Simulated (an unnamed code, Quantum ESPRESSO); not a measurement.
## Mode couplings of BaBi3 (Pm-3m) in a second program

Wanted: phonons, linewidths and couplings of BaBi3 (Pm-3m) from a second program.

Program: the unnamed code and Quantum ESPRESSO 7.5. Level of theory: DFT PBEsol, scalar-relativistic, plane waves, PAW, in the first sound run; inputs show where later runs differ. Results are calculated unless marked as measured.

### 1. The structure

It takes space group Pm-3m (No. 221, cubic). The conventional cell has a = 5.152 Å, b = 5.152 Å, c = 5.152 Å, α = 90.00°, β = 90.00°, γ = 90.00°. Nearest to Ba lie 12 Bi at 3.64 Å. Nearest to Bi lie 8 Bi at 3.64 Å and 4 Ba at 3.64 Å. Farther neighbours are not listed.

### 2. Relaxing cell and atoms

The structure is brought to rest under this functional.

input.yaml reads:

```yaml
crystal:
  lattice:
    - [5.15243152, 0.0, 0.0]
    - [0.0, 5.15243152, 0.0]
    - [0.0, 0.0, 5.15243152]
  atoms:
    - { symbol: Ba, position: [0.0, 0.0, 0.0] }
    - { symbol: Bi, position: [0.0, 0.5, 0.5] }
    - { symbol: Bi, position: [0.5, 0.0, 0.5] }
    - { symbol: Bi, position: [0.5, 0.5, 0.0] }
kpoints:
  mp_grid: { grid: [6, 6, 6] }
hamiltonian:
  xc: pbesol
scf:
  occupations: { method: gaussian, width: 0.1 }
output:
  forces: true
  stress: true
  eigenvalues: true
relax:
  adjacent_minimum: "off"
  f_tol: 0.005
  max_steps: 80
  cell: { stress_tol: 0.05 }
```

Started as:

```sh
> dft run input.yaml --threads 8 --pin off --max-ram 16384MiB --backend cpu --events-out ev --progress --plain --runs-dir out
```

Numbers of over 12 decimals in the logs are rounded to 6 here.

The log of the run:

```text
[the first part of the log is left out]
  E_aug_tail   = -0.001375  (compensation charges beyond the density's cutoff)
  E_ewald      = -4998.694515
  E_core_change = 0.420690  (= ΣΔE_core)
  E_smearing   = -0.009409  (= −TS)
  E_closure    = 0.000000  (closes the sum)
  Σ components = -42590.805457   (vs F -42590.805457, Δ=0.00e0)
--- Forces (eV/Å), atoms counted from 1 ---
  atom   1  Ba     0.00000000     0.00000000     0.00000000
  atom   2  Bi    -0.00000000     0.00000000     0.00000000
  atom   3  Bi    -0.00000000    -0.00000000    -0.00000000
  atom   4  Bi    -0.00000000    -0.00000000     0.00000000
  max |Σ_I F_I| component: 3.78e-29 eV/Å
--- Stress (GPa, compression-positive) ---
       -0.029521       0.000000       0.000000
        0.000000      -0.029521       0.000000
       -0.000000       0.000000      -0.029521
  P = ⅓ Tr σ = -0.0295 GPa (-0.295 kbar)
--- Band table (eV; the first three rows and the last of 20) ---
  k-point 0: bands = ["-16.3460", "-11.4544", "-11.4544", "-11.4544", "-11.4509", "-11.3531", "-11.3531", "-11.3437", "-11.3437", "-11.3324", "-11.3324", "-11.3324", "-11.2673", "-11.2673", "-11.2673", "-11.2444", "-1.7003", "-1.7003", "-1.7003", "-1.2212", "1.7399", "1.7399", "8.1830", "8.1830", "8.1830", "11.4928", "11.4928", "11.4928", "13.0285", "13.0285", "13.5983", "13.7681", "13.7681"]
  k-point 1: bands = ["-16.3443", "-11.4531", "-11.4453", "-11.4426", "-11.4426", "-11.3564", "-11.3501", "-11.3457", "-11.3402", "-11.3337", "-11.3332", "-11.3332", "-11.2799", "-11.2799", "-11.2673", "-11.2502", "-1.9454", "-1.6879", "-1.6879", "-0.8718", "1.5439", "1.7668", "8.2233", "8.2233", "8.3927", "10.5918", "11.0757", "11.0757", "12.9615", "13.7087", "13.8201", "13.9529", "13.9529"]
  k-point 2: bands = ["-16.3410", "-11.4504", "-11.4312", "-11.4102", "-11.4102", "-11.3693", "-11.3478", "-11.3462", "-11.3364", "-11.3364", "-11.3363", "-11.3260", "-11.3123", "-11.3123", "-11.2672", "-11.2652", "-2.2045", "-1.6630", "-1.6630", "-0.2844", "1.0341", "1.8224", "8.2880", "8.2880", "9.0274", "9.6876", "10.6303", "10.6303", "11.7240", "13.2453", "13.2453", "13.9366", "14.0769"]
  k-point 19: bands = ["-16.3353", "-11.4167", "-11.4167", "-11.4167", "-11.3871", "-11.3871", "-11.3871", "-11.3678", "-11.3477", "-11.3477", "-11.3477", "-11.3167", "-11.3167", "-11.2599", "-11.2599", "-11.2599", "-1.8158", "-1.8158", "-1.8158", "0.6873", "0.6873", "0.6873", "6.3075", "8.2769", "8.2769", "8.2769", "14.0598", "14.3055", "14.3055", "14.3055", "14.6506", "14.6506", "15.0986"]
--- Relaxed structure (3 steps of the walk, 3 accepted, 1 SCFs on fresh bases) ---
  F+E_penalty+E_count = -42590.80545682 eV   max|allowed force component| = 2.420e-29 eV/Å   (the final SCF, on the basis selected at the relaxed cell)
  cell:  # Å, volume = 129.1697 Å³
    - [5.054989, 0, 0]
    - [0, 5.054989, 0]
    - [0, 0, 5.054989]
  atoms:
    - { symbol: Ba, position: [0, 0, 0] }
    - { symbol: Bi, position: [0, 0.5, 0.5] }
    - { symbol: Bi, position: [0.5, 0, 0.5] }
    - { symbol: Bi, position: [0.5, 0.5, 0] }
```

It took 13 s on 8 threads of Intel Xeon at 2.70GHz, shared host; peak memory 0.66 GiB.

Relaxation path:

```
step  energy less that of the first step (eV)  largest force component (eV/Å)  pressure (GPa)  volume (Å³)
   1                                   0.0000                          0.0000           -2.31       136.78
   2                                  -0.0587                          0.0000            0.31       128.23
   3                                  -0.0594                          0.0000           -0.03       129.17
   4                                  -0.0584                          0.0000           -0.03       129.17
```

The log counts 1 steps on a newly chosen plane-wave basis, not all of them marked here; energy and pressure can jump at such steps.

```
conventional cell, symmetrised  before  after  change
                         a (Å)   5.152  5.055  -1.9 %
                         b (Å)   5.152  5.055  -1.9 %
                         c (Å)   5.152  5.055  -1.9 %
              volume (Å³/atom)   34.20  32.29  -5.6 %
```

Final coordinates:

```xyz
4
Lattice="5.0550 0.0000 0.0000 0.0000 5.0550 0.0000 0.0000 0.0000 5.0550" Properties=species:S:1:pos:R:3 pbc="T T T"
Ba    0.0000    0.0000    0.0000
Bi    0.0000    2.5275    2.5275
Bi    2.5275    0.0000    2.5275
Bi    2.5275    2.5275    0.0000
```

This step gave:

* pressure: -0.02952 GPa
* volume per atom: 32.29 Å³
* metallic on mesh: yes
* gap on the k-mesh: 0 eV

The largest force is now zero by symmetry and the largest stress component 0.030 GPa, small enough for phonons.

### 3. Matrix elements on the k mesh: PseudoDojo files, cutoff 897.976 eV, Fermi–Dirac smearing of 0.1 eV

The exported deformation potentials allow the same Gaussian double-delta sums that other programs print.

This step: DFT PBEsol, scalar-relativistic, plane waves, PseudoDojo norm-conserving pseudopotentials (unnamed code).

input.yaml reads:

```yaml
crystal:
  lattice:
    - [5.0549891694, 0.0, 0.0]
    - [0.0, 5.0549891694, 0.0]
    - [0.0, 0.0, 5.0549891694]
  atoms:
    - { symbol: Ba, position: [0.0, 0.0, 0.0] }
    - { symbol: Bi, position: [0.0, 0.5, 0.5] }
    - { symbol: Bi, position: [0.5, 0.0, 0.5] }
    - { symbol: Bi, position: [0.5, 0.5, 0.0] }
kpoints:
  mp_grid: { grid: [4, 4, 4] }
hamiltonian:
  xc: pbesol
  pseudopotentials: { kind: nc, accuracy: standard }
scf:
  occupations: { method: fermi_dirac, width: 0.1 }
  n_extra_bands: 22
output:
  eigenvalues: true
basis:
  ecutwfc: 897.976
phonons:
  method: dfpt
  qmesh: [2, 2, 2]
  temperatures: { t_max: 1000, t_step: 50 }
  qpath:
    path:
      - [[0.0, 0.0, 0.0], [0.0, 0.5, 0.0], [0.5, 0.5, 0.0], [0.0, 0.0, 0.0], [0.5, 0.5, 0.5], [0.0, 0.5, 0.0]]
      - [[0.5, 0.5, 0.5], [0.5, 0.5, 0.0]]
    npoints: 10
  electron_phonon_deformation_potentials: { window_half_width: 2.5 }
```

The log of the run:

```text
[...]
Crystal: 4 atoms, lattice volume = 129.170 Å³
Basis set: ecut = 897.976 eV, 7881 PW (Γ), exchange–correlation on 100×100×100 points (8 copies of the dense FFT grid, shifted against one another)
Bands: 50, of which v1, the nominal top of the filled ones, is band 28 counted from 1 (27 counted from 0)
Symmetry: 48 space group operations
k-points: 10 of 64
[...]
SCF iter   1: F=—  HF=-7434.611714 eV  |F-HF|=—  |Δ(HF+E_count)|=         —  Δρ=3.69e-2  dr2=7.31e0  ethr=3.10e-3  ⟨swp⟩=11.8  Hψ=3620  notcnv=0  defer=28
[...]
SCF iter  10: F=-7432.226290 eV  HF=-7432.226290 eV  |F-HF|=2.73e-12  |Δ(HF+E_count)|=  7.28e-12  Δρ=4.32e-8  dr2=7.60e-13  ethr=1.00e-12  ⟨swp⟩=17.1  Hψ=3551  notcnv=0
SCF 1 converged in 10 iterations: F = -7432.226290 eV  dr2 = 7.60e-13
phonons: the bands overlap, so this run is a metal and interpolates without the dipole-dipole term. If the crystal is really an insulator or semiconductor, its LO-TO splitting is missing
NSCF: frozen V_eff on 10 k-points
[...]
DFPT response loops at q = (0, 0, 0) (fractional): preconditioner auto → Kerker (q_TF=auto, 2.366 Å⁻¹) (partly filled bands, converged f_vac=0.000); β = 1.00, the filter's whole step (`scf.mixing.beta` (0.50) is not read by the response loops under this deck's `scf.mixing.preconditioner`; to damp them name `kerker` or `kerker_dos`, under which they read `scf.mixing.beta`, and type it under 1.00, their step now; both keys bind the ground state too); Anderson in place of MSR1; while a model of the screening serves, it and β = 1 on shorter waves in the place of filter and β
[...]
SCF converged after 10 iterations
Free energy (F): -7432.226290 eV
[...]
Internal energy: -7432.182685 eV  (E = F + TS)
E sigma→0 (E₀):  -7432.204487 eV
Entropy (-TS):   -0.043605 eV (-10.901 meV/atom)
Fermi energy:    11.311125 eV
[...]
--- Band table (eV; the first three rows and the last of 10) ---
  k-point 0: bands = [... 24 lower, 8.3275, 11.6468, 11.6468, 11.6468, 13.1815, 13.1815, 13.7405, 13.9238, ... 18 higher]
  k-point 1: bands = [... 24 lower, 8.8029, 10.2342, 10.9646, 10.9646, 12.5579, 13.7292, 13.7292, 13.9292, ... 18 higher]
  k-point 2: bands = [... 24 lower, 9.5167, 9.8658, 10.6639, 10.6639, 10.8690, 13.0509, 13.0509, 14.1595, ... 18 higher]
  k-point 9: bands = [... 24 lower, 8.4269, 8.4269, 14.2115, 14.4569, 14.4569, 14.4569, 14.7827, 14.7827, ... 18 higher]
--- Phonons (Γ-DFPT): 3 representative perturbations + reference (Σ response iterations 15) ---
  ASR residual: 6.781e-5 → 0.000e0 eV/Å²; symmetrization residual: 5.338e-8 eV/Å²
  ASR residual per site (eV/Å²): 6.78e-5 5.00e-5 5.00e-5 5.00e-5
  Γ frequencies (cm⁻¹): 0.00 0.00 0.00 48.03 48.03 48.03 71.33 71.33 71.33 112.10 112.10 112.10
--- Phonons (arbitrary-q DFPT): 4 irreducible q on the 2×2×2 mesh ---
  q = [0.0000, 0.0000, 0.0000] (star 1, of the zone-centre solve; hermiticity 2.22e-8, symmetrization 4.37e-14): -0.00 0.00 0.00 48.03 48.03 48.03 71.33 71.33 71.33 112.10 112.10 112.10
  q = [0.0000, 0.0000, -0.5000] (star 3, 7 solved perturbations in 90 linear systems a pass and spin channel, the states on 18 of 64 k-point pairs; hermiticity 1.61e-8, symmetrization 1.67e-12): 32.48 32.48 44.82 51.13 51.13 67.87 67.87 74.37 74.65 86.00 106.41 106.41
[...]
sum rule: each row above includes the acoustic sum rule's correction from the zone centre's row sums; it moved no ω² by more than (0.37 cm⁻¹)²
  mesh force constants: q→R imaginary residual 2.08e-17; ASR residual 6.781e-5 → 0.000e0 eV/Å²; symmetrization residual 5.329e-15 eV/Å²
  interpolated dispersion: 62 rows × 12 modes
  density of states and harmonic sums: on the 12×12×12 q-mesh, interpolated from the force constants of a 2×2×2 supercell (no non-analytic term)
  largest difference from the sums on the solved wave vectors: F 1.07e-1 eV, S 1.39e-4 and C_V 3.22e-5 eV/K
  zero-point energy: 0.048989 eV/cell   skipped modes (ω ≤ 0): 3   left out of the sums: 1.45e-4 of the cell's modes: C_V's classical limit lies that fraction below 3 k_B per atom; for a crystal, a wire or a layer, F and S can be off by more, and a phonons.interpolated_qmesh denser along its periods is the remedy for the sampling
Electron–phonon deformation potentials of 4 wavevectors written to <dir>
```

Run time: 2 min. Hardware: 8 threads; peak memory 3.8 GiB.

In the SCF lines HF is the Harris–Foulkes energy and dr2 the Hartree energy of the density residual, in eV; the loop may stop once dr2 is under the threshold and the program's other checks hold. Hψ counts applications of the Hamiltonian.

Numbers from this step:

```
zero point energy                                                              : 0.04899 eV/cell
share of imaginary modes in the plain interpolation between solved wavevectors : 0
highest frequency, solved or plainly interpolated                              : 113.1 cm⁻¹
Debye temperature (second moment)                                              : 133 K
```

(Part 1 of 4 ends here.)

[Logs are printed without paths, hosts, clocks, repeated set-up lines and the standing remarks that a program may print on its own settings, such as how far it seeks lower states.]

[Hosts, paths, dates, database ids (printed as entryN), source tags and the programs' standing remarks are cut or masked in the printed files.]
